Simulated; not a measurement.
## Screening in CaSnO3 (R-3)

Aim: the electronic dielectric constant of CaSnO3 (R-3) by perturbation theory, a sum over states and the RPA step of G0W0.

Main program and level: unnamed code; linear response on LDA, plane waves, PAW.

Report form: the programs' logs are mostly left out.

### Step 1. Starting point

The structure is trigonal, space group R-3 (No. 148). Conventional cell: a = 5.487 Å, b = 5.487 Å, c = 15.287 Å, α = 90.00°, β = 90.00°, γ = 120.00°. Nearest to Ca lie 6 O at 2.29 to 2.57 Å. Nearest to Sn lie 6 O at 2.01 to 2.06 Å. O has 2 Sn at 2.01 to 2.06 Å and 2 Ca at 2.29 to 2.57 Å nearest. Farther neighbours and most contacts between anions are not listed.

The cell and positions come from the Crystallography Open Database and are kept as given unless a step says otherwise. The default PAW set here is soft_2. Its files were made with PBE.

### Step 2. Response to a homogeneous field

The response to a uniform field gives ε∞, a yardstick for the screening that GW builds on its mesh.

This step: dielectric response by perturbation theory, LDA, plane waves, PAW.

input.yaml

```yaml
crystal:
  lattice:
    - [2.7435189152, 1.5839713842, 5.0955018022]
    - [-2.7435189152, 1.5839713842, 5.0955018022]
    - [0.0, -3.1679427685, 5.0955018022]
  atoms:
    - { symbol: Ca, position: [0.633, 0.633, 0.633] }
    - { symbol: Ca, position: [0.367, 0.367, 0.367] }
    - { symbol: Sn, position: [0.8447, 0.8447, 0.8447] }
    - { symbol: Sn, position: [0.1553, 0.1553, 0.1553] }
    - { symbol: O, position: [0.8, 0.04, 0.447] }
    - { symbol: O, position: [0.04, 0.447, 0.8] }
    - { symbol: O, position: [0.447, 0.8, 0.04] }
    - { symbol: O, position: [0.2, 0.96, 0.553] }
    - { symbol: O, position: [0.96, 0.553, 0.2] }
    - { symbol: O, position: [0.553, 0.2, 0.96] }
kpoints:
  mp_grid: { grid: [6, 6, 6] }
hamiltonian:
  xc: lda
scf:
  occupations: { method: fixed }
dielectric: {}
```

Started as:

```console
> dft run input.yaml --threads 3 --pin off --max-ram 64512MiB --backend cuda --events-out ev --progress --plain --runs-dir out --devices 1 --max-vram 24GiB  # rebuilt from the run's record
```

Wall time 1.9 min (1 × NVIDIA H100 80GB HBM3 (shared by 3 runs) with 3 threads of AMD EPYC 7R13 (Zen 3), shared host); peak memory 3 GiB.

One over ε∞ averages 0.27, near the quarter of exact exchange in PBE0.

High-frequency dielectric tensor:

```
3.91 0.00 0.00
0.00 3.91 0.00
0.00 0.00 3.52
```

Born effective charge (e), principal values of the symmetric part by kind of site:

| atom | atoms with these values | low | middle | high | mean |
| --- | --- | --- | --- | --- | --- |
| Ca1 | 2 | 2.42 | 2.42 | 2.59 | 2.48 |
| Sn3 | 2 | 3.08 | 4.17 | 4.17 | 3.80 |
| O5 | 6 | -2.50 | -2.25 | -1.52 | -2.09 |

In full for Sn3:

```
 4.17 -0.02  0.00
 0.02  4.17  0.00
 0.00  0.00  3.08
```

### Step 3. Independent-particle spectrum

The independent-particle spectrum shows where the oscillator strength lies, before excitons and local fields.

This step: independent-particle optics on LDA, plane waves, PAW.

input.yaml, as its differences from that of step 2:

```diff
@@ -22,2 +22,4 @@
   occupations: { method: fixed }
-dielectric: {}
+  n_extra_bands: 91
+output:
+  optics: { e_range: [0, 25], de: 0.1, sigma: 0.2 }
```

The job ended after 79 s (1 × NVIDIA H100 80GB HBM3 (shared by 3 runs) with 3 threads; peak memory 2.9 GiB).

This step gave:

| Item | Value |
| --- | --- |
| ε∞ without local fields (xx, yy, zz) | 4.085, 4.085, 3.815 |
| electrons in the f-sum (xx, yy, zz) | 59.39, 59.39, 59.08 |
| bands in the explicit sum (the static value is completed to all bands) | 133 |

The sum gives ε∞ = 4.08 and 3.82 without local fields.

The ε₂ has structure finer than the step of the table below, so its rows give means over 1 eV, whole bins alone (the curve runs from 0 to 25 eV). Peaks (eV: height): xx=yy 6.9: 5.75; zz 6.9: 4.48, 7.9: 4.37, 13.1: 3.05.

Independent particles, no local fields, Gaussian width 0.2 eV. Table of ε₂ by photon energy; means over each step:

```csv
photon energy (eV),xx=yy,zz
2,0,0
3,0.00543,0.00510
4,0.615,0.624
5,1.60,1.37
6,2.74,2.16
7,5.08,3.91
8,4.58,4.12
9,4.57,3.54
10,3.57,3.06
11,2.17,2.55
12,2.07,2.19
13,2.26,2.76
14,1.83,1.66
15,2.02,1.60
16,1.34,1.42
17,1.02,1.44
18,0.990,1.29
19,1.07,1.02
20,0.809,0.769
21,0.725,0.736
22,0.634,0.658
23,0.581,0.688
24,0.699,0.689
```

Independent particles, no local fields, Gaussian width 0.2 eV. Loss function against photon energy; read off at these points:

```
photon energy (eV)    xx=yy       zz
              3.00        0        0
              3.50  0.00231  0.00277
              4.00   0.0198   0.0270
              4.50   0.0367   0.0408
              5.00   0.0452   0.0509
              5.50   0.0587   0.0604
              6.00   0.0607   0.0729
              6.50   0.0728   0.0691
              7.00    0.118    0.130
              7.50    0.158    0.136
              8.00    0.151    0.163
              8.50    0.174    0.207
              9.00    0.198    0.218
              9.50    0.223    0.241
             10.00    0.275    0.294
             10.50    0.387    0.322
             11.00    0.441    0.322
             11.40    0.449    0.382
             11.50    0.448    0.385
             12.00    0.414    0.357
             12.50    0.369    0.301
             13.00    0.390    0.304
             13.50    0.493    0.453
             13.80    0.532    0.569
             14.00    0.493    0.622
             14.50    0.431    0.547
             15.00    0.450    0.513
             15.50    0.596    0.542
             16.00    0.765    0.639
             16.50    0.804    0.558
             17.00    0.886    0.544
             17.10    0.889    0.523
             17.50    0.776    0.574
             18.00    0.724    0.723
             18.50    0.618    0.723
             19.00    0.753    0.856
             19.30    0.827    0.992
             19.50    0.835    0.925
             19.80    0.863    0.793
             20.00    0.843    0.732
             20.50    0.727    0.693
             21.00    0.781    0.704
             21.50    0.642    0.602
             22.00    0.582    0.485
             22.50    0.510    0.465
             23.00    0.442    0.462
             23.50    0.322    0.371
             24.00    0.277    0.249
             24.50    0.238    0.227
             25.00    0.327    0.357
```

Independent particles, no local fields, Gaussian width 0.2 eV. ε₁ against photon energy:

```csv
photon energy (eV),xx=yy,zz
0,4.02,3.75
1,4.07,3.80
2,4.24,3.94
3,4.62,4.28
4,5.56,4.98
5,5.61,4.98
6,5.75,5.00
7,3.95,3.82
8,2.97,2.78
9,1.62,1.88
10,0.105,1.07
11,0.487,0.987
12,0.834,1.18
13,0.716,0.881
14,0.756,0.283
15,0.264,0.747
16,0.0632,0.552
17,0.354,0.808
18,0.629,0.382
19,0.496,0.348
20,0.563,0.679
21,0.633,0.709
22,0.827,0.952
23,0.990,1.01
24,1.41,1.44
25,1.43,1.32
```

### Step 4. RPA screening from the G0W0 run

Now the one-shot GW correction: screening in the RPA, then the self-energy of the levels asked for.

This step: G0W0 on LDA, plane waves, PAW.

input.yaml, as its differences from that of step 3:

```diff
@@ -17,3 +17,3 @@
 kpoints:
-  mp_grid: { grid: [6, 6, 6] }
+  mp_grid: { grid: [4, 4, 4] }
 hamiltonian:
@@ -22,4 +22,7 @@
   occupations: { method: fixed }
-  n_extra_bands: 91
-output:
-  optics: { e_range: [0, 25], de: 0.1, sigma: 0.2 }
+gw:
+  n_empty_bands: 853
+  ecut_chi: 200.0
+  qp_bands: [v3, c3]
+  qp_kpoints: band_edges
+  screening: { model: contour_deformation }
```

The job ended after 86 s (1 × NVIDIA H100 80GB HBM3 (shared by 3 runs) with 3 threads; peak memory 3.5 GiB; 2.8 min of CPU time).

This step gave:

```yaml
bands_summed: 895
rpa_eps_infinity_on_this_mesh_eigenvalues: 3.399, 3.782, 3.782
plane_waves_in_the_screening_matrix: 851
g0w0_gap_on_the_mesh: 5.184 eV
k_of_the_valence_top: 0, 0.25, 0.25
k_of_the_conduction_bottom: 0, 0, 0
starting_gap_on_the_mesh: 3.268 eV
least_direct_g0w0_gap_on_the_computed_points: 5.495 eV
```

The gap on the mesh goes from 3.27 eV to 5.18 eV, a correction of +1.92 eV. Between the two edge states, bare exchange in place of the xc potential would open the gap by 9.77 eV, and correlation takes back 7.87 eV.

Mean over the mesh in bins of 0.25 1/Å. Table of static inverse dielectric function, diagonal by length of q+G:

length of q+G (Å⁻¹), static inverse dielectric function, diagonal and a bar from the least value:
```
     0.34      0.294 
     0.53      0.324 #
     0.98      0.411 #####
     1.25      0.473 ########
     1.50      0.532 ##########
     2.01      0.640 ###############
     2.25      0.685 #################
     2.50      0.726 ###################
     2.99      0.793 ######################
     3.25      0.820 #######################
     3.50      0.843 ########################
     4.00      0.880 ##########################
     4.26      0.894 ##########################
     4.50      0.907 ###########################
     5.00      0.929 ############################
     5.25      0.938 ############################
     5.51      0.947 ############################
     6.01      0.961 #############################
     6.25      0.967 #############################
     6.50      0.972 ##############################
     7.00      0.980 ##############################
     7.19      0.982 ##############################
```

### Step 5. The values together

Times are wall times on 1 × NVIDIA H100 80GB HBM3 (shared by 3 runs) with 3 threads of AMD EPYC 7R13 (Zen 3), shared host, good to a factor of about two.

```
                                          method   mesh  ε∞, low  middle  high  mean     time
perturbation theory (local fields and xc kernel)  6×6×6     3.52    3.91  3.91  3.78  1.9 min
               sum over states (no local fields)  6×6×6     3.82    4.08  4.08  3.99     79 s
           RPA with local fields, on the GW mesh  4×4×4     3.40    3.78  3.78  3.65     86 s
```

### Step 6. Outcome

```json
{
 "perturbation theory (local fields and xc kernel)": "3.52, 3.91, 3.91",
 "sum over states (no local fields)": "3.82, 4.08, 4.08",
 "RPA with local fields, on the GW mesh": "3.40, 3.78, 3.78"
}
```

**Reading.** Mean Born effective charge: Ca1 2.48, Sn3 3.80, O5 -2.09 e. The ε₂ (xx=yy) has its highest peak at 6.9 eV. Distinct peaks of the loss function (xx=yy) stand at 17.1 and 19.8 eV; the one at 17.1 eV is strongest. The sum without local fields gives 3.99 in the mean against 3.78 by perturbation theory; local fields lower ε∞ and the xc kernel gives part of it back, though the sum also carries the error of its own mesh. The RPA values on the 4×4×4 mesh average 0.97 times those of perturbation theory (means 3.65 and 3.78). Without the xc kernel RPA should lie a little lower, as the mean does. LDA usually puts the gap too low, which tends to raise ε∞. Ions are clamped, so the lattice part of the static constant is not in these numbers.

[Paths, hosts, dates, memory and timing lines, banners, echoed tables and standing remarks are left out of the program output.]

[Logs are printed without paths, hosts, clocks, repeated set-up lines and the standing remarks that a program may print on its own settings, such as how far it seeks lower states.]

[Runs of the session that timed out or met a known fault of the program may be left out.]

[Cells called generated may have been cut or substituted from an entry of the Crystallography Open Database or the Materials Project.]

[Hosts, paths, dates, database ids (printed as entryN), source tags and the programs' standing remarks are cut or masked in the printed files.]
